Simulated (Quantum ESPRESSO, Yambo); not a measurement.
# TlCl (Pm-3m): G0W0 with Yambo, start to end, part 2 of 3

How does a plane-wave GW calculation on TlCl (Pm-3m) run from the first input to the gap?

Quantum ESPRESSO 7.5 and Yambo 5.3.0; PBE and many-body steps on it, plane waves. Known limits of the many-body steps: not at the basis limit; exchange with frozen shells missing; no spin-orbit coupling; coarse k mesh.

So far. Step 2 (Ground state): The gap is direct, at (0.000, 0.000, -0.500). Step 3 (Bands along the symmetry lines): The gap is 2.083 eV, as in the run before at this level.

The database entry behind the starting cell differs from later determinations by our own check (0.1 to 0.3 % short, probably kX units), so it need not match the best structure at ambient conditions.

## 4. Empty states on the mesh, 4×4×4 mesh, 137 bands

Level of this step: DFT, PBE, plane waves, norm-conserving pseudopotentials (Quantum ESPRESSO).

The sums over transitions need many empty states on a uniform mesh; this step solves for them.

Input file pw.in:

```
&control
  calculation = 'nscf'
  prefix = 'x'
  outdir = 'o'
  pseudo_dir = 'pseudo'
/
&system
  ibrav = 0
  nat = 2
  ntyp = 2
  ecutwfc = 54.0
  nbnd = 137
  force_symmorphic = .true.
/
&electrons
  conv_thr = 1e-9
  electron_maxstep = 80
  diago_full_acc = .true.
  diago_thr_init = 5e-6
/
ATOMIC_SPECIES
  Tl 204.38 Tl.upf
  Cl 35.45 Cl.upf
CELL_PARAMETERS angstrom
  3.8340000000 0.0000000000 0.0000000000
  0.0000000000 3.8340000000 0.0000000000
  0.0000000000 0.0000000000 3.8340000000
ATOMIC_POSITIONS crystal
  Tl 0.0000000000 0.0000000000 0.0000000000
  Cl 0.5000000000 0.5000000000 0.5000000000
K_POINTS automatic
  4 4 4 0 0 0
```

On the command line:

```
$ OMP_NUM_THREADS=1 mpirun -n 4 pw.x -nk 4 -in pw.in > pw.out
```

The program printed:

```text
[banner, memory and clock lines left out]
Program PWSCF v.7.5 starts

     Atomic positions and unit cell read from directory:
     o/x.save/

     Message from routine setup:
     using ibrav=0 with symmetry is DISCOURAGED, use correct ibrav instead

     G-vector sticks info

     bravais-lattice index     =            0
     lattice parameter (alat)  =       7.2452  a.u.
     unit-cell volume          =     380.3233 (a.u.)^3
     number of atoms/cell      =            2
     number of atomic types    =            2
     number of electrons       =        20.00
     number of Kohn-Sham states=          137
     kinetic-energy cutoff     =      54.0000  Ry
     charge density cutoff     =     216.0000  Ry
     Exchange-correlation= PBE
                           (   1   4   3   4   0   0   0)

     celldm(1)=   7.245210  celldm(2)=   0.000000  celldm(3)=   0.000000
     celldm(4)=   0.000000  celldm(5)=   0.000000  celldm(6)=   0.000000

     crystal axes: (cart. coord. in units of alat)
               a(1) = (   1.000000   0.000000   0.000000 )
               a(2) = (   0.000000   1.000000   0.000000 )
               a(3) = (   0.000000   0.000000   1.000000 )

     reciprocal axes: (cart. coord. in units 2 pi/alat)
               b(1) = (  1.000000  0.000000  0.000000 )
               b(2) = (  0.000000  1.000000  0.000000 )
               b(3) = (  0.000000  0.000000  1.000000 )
     Pseudo is Norm-conserving + core correction, Zval = 13.0
     Generated using ONCVPSP code by D. R. Hamann
     Using radial grid of 2032 points,  6 beta functions with:
     Pseudo is Norm-conserving + core correction, Zval =  7.0
     Generated using ONCVPSP code by D. R. Hamann
     Using radial grid of 1028 points,  6 beta functions with:
     Tl               13.00   204.38000     Tl( 1.00)
     Cl                7.00    35.45000     Cl( 1.00)

     48 Sym. Ops., with inversion, found

   Cartesian axes

     site n.     atom                  positions (alat units)
         1        Tl     tau(   1) = (   0.0000000   0.0000000   0.0000000  )
         2        Cl     tau(   2) = (   0.5000000   0.5000000   0.5000000  )

     number of k points=    10
                       cart. coord. in units 2pi/alat
        k(    1) = (   0.0000000   0.0000000   0.0000000), wk =   0.0312500
        k(    2) = (   0.0000000   0.0000000   0.2500000), wk =   0.1875000
        k(    3) = (   0.0000000   0.0000000  -0.5000000), wk =   0.0937500
[...]
k(    9) = (   0.2500000  -0.5000000  -0.5000000), wk =   0.1875000
        k(   10) = (  -0.5000000  -0.5000000  -0.5000000), wk =   0.0312500

     Dense  grid:    20341 G-vectors     FFT dimensions: (  36,  36,  36)

     The potential is recalculated from file :
     o/x.save/charge-density

     Starting wfcs are   13 randomized atomic wfcs +  124 random wfcs

     Band Structure Calculation

     End of band structure calculation

          k = 0.0000 0.0000 0.0000 (  2517 PWs)   bands (ev):

    -8.3735  -4.5261  -4.5261  -4.2807  -4.2807  -4.2807   0.8460   3.8822
     3.8822   3.8822  13.2077  13.2077  13.2232  13.2232  13.2232  17.9163
    19.3214  19.3214  19.3214  22.1706  22.1706  22.1706  22.2476  22.2476
[...]
[... 6 further rows ...]
[...]
97.8158

          k = 0.0000 0.0000 0.2500 (  2545 PWs)   bands (ev):

[...]
[... 6 further rows ...]
[...]
99.1021

          k = 0.0000 0.0000-0.5000 (  2560 PWs)   bands (ev):

[...]
61.7433  62.6845  63.1011  63.9782  65.2273  67.2981  69.3061  69.7516
     [... 6 further rows ...]
    97.3722  97.3722  98.2942  98.5890  98.5890  98.6093  99.0797  99.6939
   100.5709

          k = 0.0000 0.2500 0.2500 (  2556 PWs)   bands (ev):

     [... further k-points ...]

     highest occupied, lowest unoccupied level (ev):     5.4049    7.4877

     XML data file, pseudopotentials, collected wavefunctions
```

It took 10 s on 4 MPI ranks of Arm Neoverse V1, shared host; peak memory 0.3 GiB.

This step gave:

* gap: 2.083 eV
* k of the valence top: 0, 0, -0.5
* k of the conduction bottom: 0, 0, -0.5
* least direct gap: 2.083 eV
* k points computed: 10
* lowest point of the top converged band, above the valence top: 87.0339 eV

On this mesh the gap is 2.083 eV.

## 5. Conversion and set-up

This step: Yambo 5.3.0; conversion and set-up on PBE, plane waves, norm-conserving pseudopotentials.

The states are converted to the many-body program's format and the q mesh is built.

On the command line:

```
$ (cd o/x.save; p2y > p2y.log; mv SAVE ../..); yambo > setup.log
```

The program printed:

```text
 Yambo, version 5.3.0

 [02] CORE Variables Setup
 =========================

  [02.01] Unit cells
  ==================

  Cell kind             :  CUB
  Atoms in the cell     :  Tl  Cl
  number of Tl atoms    :  1
  number of Cl atoms    :  1

  List of atomic masses
  Mass of Tl    :  204.3800
  Mass of Cl    :  35.45000

  List of atomic coordinates    : [cc]
  Tl1       :  0.000000  0.000000  0.000000  order 1
  Cl1       :  3.622605  3.622605  3.622605  order 2

  Alat factors          :  7.245210  7.245210  7.245210 [a.u.]
  Direct lattice volume :  380.3233 [a.u.]
  Direct lattice vectors:  A[ 1 ]  A[ 2 ]  A[ 3 ]
   A[ 1 ]:  1.000000  0.000000  0.000000  [iru]
   7.245210  0.000000  0.000000  [cc]
   A[ 2 ]:  0.000000  1.000000  0.000000  [iru]
   0.000000  7.245210  0.000000  [cc]
   A[ 3 ]:  0.000000  0.000000  1.000000  [iru]
   0.000000  0.000000  7.245210  [cc]

  Recip. lattice volume :  0.652209 [a.u.]
  Recip. lattice vectors:  B[ 1 ]  B[ 2 ]  B[ 3 ]
   B[ 1 ]:  1.000000  0.000000  0.000000  [iku]
   0.867219  0.000000  0.000000  [cc]
   B[ 2 ]:  0.000000  1.000000  0.000000  [iku]
   0.000000  0.867219  0.000000  [cc]
   B[ 3 ]:  0.000000  0.000000  1.000000  [iku]
   0.000000  0.000000  0.867219  [cc]

  [02.02] Symmetries
  ==================

  Inversion symmetry    : yes
  Spatial inversion     : yes
  Inversion index       :  25
  K-space Time-reversal : no
  Magnetic symmetries   : no
  Group table correct   : yes
  Symmetries units      :  [cc]

   [S  1]:  1.000000  0.000000  0.000000  0.000000  1.000000  0.000000  0.000000  0.000000  1.000000
   [S  2]: -1.000000  0.000000  0.000000  0.000000 -1.000000  0.000000  0.000000  0.000000  1.000000
   [S  3]: -1.000000  0.000000  0.000000  0.000000  1.000000  0.000000  0.000000  0.000000 -1.000000
[...]
[... 36 further rows ...]
   [S 47]:  0.000000  1.000000  0.000000  0.000000  0.000000 -1.000000  1.000000  0.000000  0.000000
   [S 48]:  0.000000 -1.000000  0.000000  0.000000  0.000000  1.000000  1.000000  0.000000  0.000000

  [02.03] Reciprocal space
  ========================

  nG shells         :  241
  nG charge         :  20341
  nG WFs            :   3389
  nC WFs            :  2560
  G-vecs. in first 24 shells:  [ Number ]
     1    7   19   27   33   57   81   93  123
    147   171   179   203   251   257   305   341   365
    389   437   461   485   515   587
  ...
  Shell energy in first 24 shells:  [ mHa ]
    0.00000      376.035      752.069      1128.10      1504.14      1880.17      2256.21      3008.28      3384.31
    3760.35      4136.38      4512.42      4888.45      5264.48      6016.55      6392.59      6768.62      7144.66
    7520.69      7896.73      8272.76      9024.83      9400.86      9776.90
  ...

  [02.04] K-grid lattice
  ======================

  Compatible Grid is   : 3D
  Base K vectors       :  K_min[ 1 ]  K_min[ 2 ]  K_min[ 3 ]
[...]
BZ  K-points                                      :   64

  K/Q-points units:
  rlu = crystal or reduced units; cc = cartesian coordinates; iku = interal k-units

  K [ 1]         [rlu]:  0.000000  0.000000  0.000000
         WF components:  2517
  K [ 2]         [rlu]:  0.000000  0.000000  0.250000
         WF components:  2545
  K [ 3]         [rlu]:  0.000000  0.000000 -0.500000
         WF components:  2560
[...]
K [ 8]         [rlu]:  0.250000  0.250000 -0.500000
[...]
K [ 9]         [rlu]:  0.250000 -0.500000 -0.500000
         WF components:  2528
  K [10]         [rlu]: -0.500000 -0.500000 -0.500000
         WF components:  2512

  [02.05] Energies & Occupations
  ==============================

  [X] === General ===
  [X] Electronic Temperature                        :  0.000000  0.000000 [eV K]
  [X] Bosonic    Temperature                        :  0.000000  0.000000 [eV K]
  [X] Finite Temperature mode                       : no
  [X] El. density                                   :  0.35487E+24 [cm-3]
  [X] Fermi Level                                   :  5.404908 [eV]

  [X] === Gaps and Widths ===
  [X] Conduction Band Min                           :  2.082771 [eV]
  [X] Valence Band Max                              :  0.000000 [eV]
  [X] Filled Bands                                  :  10
  [X] Empty Bands                                   :   11  137
  [X] Direct Gap                                    :  2.082771 [eV]
  [X] Direct Gap localized at k                     :  3
  [X] Indirect Gap                                  :  2.082771 [eV]
  [X] Indirect Gap between kpts                     :  3  3
  [X] Last valence band width                       :  2.013148 [eV]
  [X] 1st conduction band width                     :  5.720034 [eV]

  E @ K [ 1]:  [eV]
  -13.77840  -9.93106  -9.93106  -9.68559  -9.68559  -9.68559  -4.55890  -1.52270
   -1.52270  -1.52270   7.80280   7.80280   7.81826   7.81826   7.81826  12.51141
   13.91647  13.91647  13.91647  16.76566  16.76566  16.76566  16.84264  16.84264
  occ @ K [ 1]
[...]
E @ K [ 2]:  [eV]
[...]
occ @ K [ 2]
[...]
E @ K [ 3]:  [eV]
[...]
occ @ K [ 3]
[...]
E @ K [ 8]:  [eV]
[...]
occ @ K [ 8]
[...]
E @ K [ 9]:  [eV]
[...]
occ @ K [ 9]
[...]
E @ K [10]:  [eV]
[...]
occ @ K [10]
[...]
2.000000  2.000000  0.000000  0.000000  0.000000  0.000000  0.000000  0.000000
   0.000000  0.000000  0.000000  0.000000  0.000000  0.000000  0.000000  0.000000

 [03] Transferred momenta grid and indexing
 ==========================================

 IBZ Q-points                                      :  10
 BZ  Q-points                                      :   64

 K/Q-points units:
 rlu = crystal or reduced units; cc = cartesian coordinates; iku = interal k-units

 Q [ 1]         [rlu]:  0.000000  0.000000  0.000000
 Q [ 2]         [rlu]:  0.000000  0.000000  0.250000
 Q [ 3]         [rlu]:  0.000000  0.000000 -0.500000
[...]
Q [ 8]         [rlu]:  0.250000  0.250000 -0.500000
 Q [ 9]         [rlu]:  0.250000 -0.500000 -0.500000
 Q [10]         [rlu]: -0.500000 -0.500000 -0.500000

  [03.01] X indexes
  =================

   [03.01.01] Sigma indexes
   ========================

 [06] Game Over & Game summary
```

[end of part 2 of 3]

[Paths, hosts, dates, memory and timing lines, banners, echoed tables and standing remarks are left out of the program output.]

[Logs are printed without paths, hosts, clocks, repeated set-up lines and the standing remarks that a program may print on its own settings, such as how far it seeks lower states.]

[Runs of the session that timed out or met a known fault of the program may be left out.]

[Hosts, paths, dates, database ids (printed as entryN), source tags and the programs' standing remarks are cut or masked in the printed files.]
